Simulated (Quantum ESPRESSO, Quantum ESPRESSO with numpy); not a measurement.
## CdTe: |S| of holes against n = N_ionised, fitted and tested on a withheld row

The database entry behind the starting cell differs from later determinations by our own check (an axis about 1.1 % short against later determinations), so it need not match the best structure at ambient conditions.

System: CdTe, 1 Cd and 1 Te in the cell, space group F-43m. Cell as run: a = 4.533, b = 4.533, c = 4.533 Å, angles 60.0, 60.0, 60.0°, 2 atoms. From the study “What limits the mobility in CdTe”.

Method: DFT LDA, scalar-relativistic, plane waves, GBRV ultrasoft pseudopotentials (Quantum ESPRESSO 7.5). Settings shared by all rows: cutoff 40 Ry, fixed occupations. The relaxation-time mobilities include in-scattering, computed again from the inputs after a first pass without it. The continuum model cannot tell whether a carrier traps itself on a few atoms, as holes do in many halides and oxides. Two models stand side by side: the polaron model dresses the carrier and counts polar modes alone, while the relaxation-time model keeps the bare mass and adds acoustic and impurity scattering, so their mobilities need not agree. Hellwarth's formula also reads low where kT is well under the phonon energy, by about 3kT/2ħω. These are closed-form models on parabolic, isotropic bands, good for trends.

Parabolic valleys; elastic rates added, polar scattering with in-scattering (Rode's ladder).

Computed values, one withheld:

```tsv
n = N_ionised (cm⁻³)	|S| of holes (μV/K)
1.000e15	1119
1.000e16	921
1.000e17	?
1.000e18	544
1.000e19	359
1.000e20	169
```

**Question.** Choose a law, fit it, and give the withheld |S| of holes (n = N_ionised = 1.000e17 cm⁻³).

**Law.** For a non-degenerate semiconductor the Seebeck coefficient moves by (k/e) ln 10 = 198 μV/K for each decade of carriers, a straight line in log10 n. Only rows with |S| over 200 μV/K (a picked bound, near the onset of degeneracy) and past any maximum of |S| are used. In symbols, S = c0 + c1 log10 n, with |S| of holes in μV/K.

**Fit.** Least squares on 4 rows: the means are 17 for log10 n and 735.75 for the value; the sums about the means are Sxx = 10 and Sxy = -1897. So c1 = Sxy/Sxx = -189.7 and c0 = 735.75 − c1 × 17 = 3960.65.

```tsv
n = N_ionised (cm⁻³)	log10 n	computed	fit	computed − fit
1.000e15	15	1119	1115.2	3.8
1.000e16	16	921	925.5	-4.5
1.000e18	18	544	546.1	-2.1
1.000e19	19	359	356.4	2.6
```

The slope is -190 μV/K a decade, 96 % of the non-degenerate 198.

**Prediction.** At n = N_ionised = 1.000e17 cm⁻³, log10 n = 17, so the law predicts 735.8 μV/K. The computed value is 728 μV/K, 7.8 below the prediction (1.1 % of it). The row lies between fitted rows, so this is an interpolation. The miss is 2.3 times the rms residual of the fit, 3.4.

Measured cost of this study's runs, whether or not they are used above (LDA, CdTe, 2 atoms, cutoff 40 Ry), on shared hosts:

| program | run | k-mesh | dense mesh | hardware | runs | wall time |
| --- | --- | --- | --- | --- | --- | --- |
| Quantum ESPRESSO's pw.x | SCF | 6×6×6 | – | 4 MPI ranks of Arm Neoverse V2 | 5 | 3.1 to 6.3 s each |
| Quantum ESPRESSO's pw.x | SCF | 8×8×8 | – | 4 MPI ranks of Arm Neoverse V2 | 1 | 6 s |
| Quantum ESPRESSO's pw.x | states at fixed density | 18×18×18 | 18×18×18 | 4 MPI ranks of Arm Neoverse V2 | 1 | 30 s |
| Quantum ESPRESSO's pw.x | bands at fixed density | – | – | 4 MPI ranks of Arm Neoverse V2 | 8 | 1.4 to 15 s each |
| Quantum ESPRESSO's pw.x | relaxation of atoms | 6×6×6 | – | 4 MPI ranks of Arm Neoverse V2 | 2 | 19 to 21 s each |
| Quantum ESPRESSO's ph.x | phonons by linear response | 8×8×8 | – | 4 MPI ranks of Arm Neoverse V2 | 1 | 80 s |
| Quantum ESPRESSO's dynmat.x | zone-centre modes, IR and Raman | 8×8×8 | – | 1 thread of Arm Neoverse V2 | 2 | 0.47 s each |

Each time is that of one step. Some steps read the files of earlier runs, which need not all be listed here.

[Launcher and loader lines and one remark on files are left out of these logs.]

[Logs are printed without paths, hosts, clocks, repeated set-up lines and the standing remarks that a program may print on its own settings, such as how far it seeks lower states.]

[Hosts, paths, dates, database ids (printed as entryN), source tags and the programs' standing remarks are cut or masked in the printed files.]
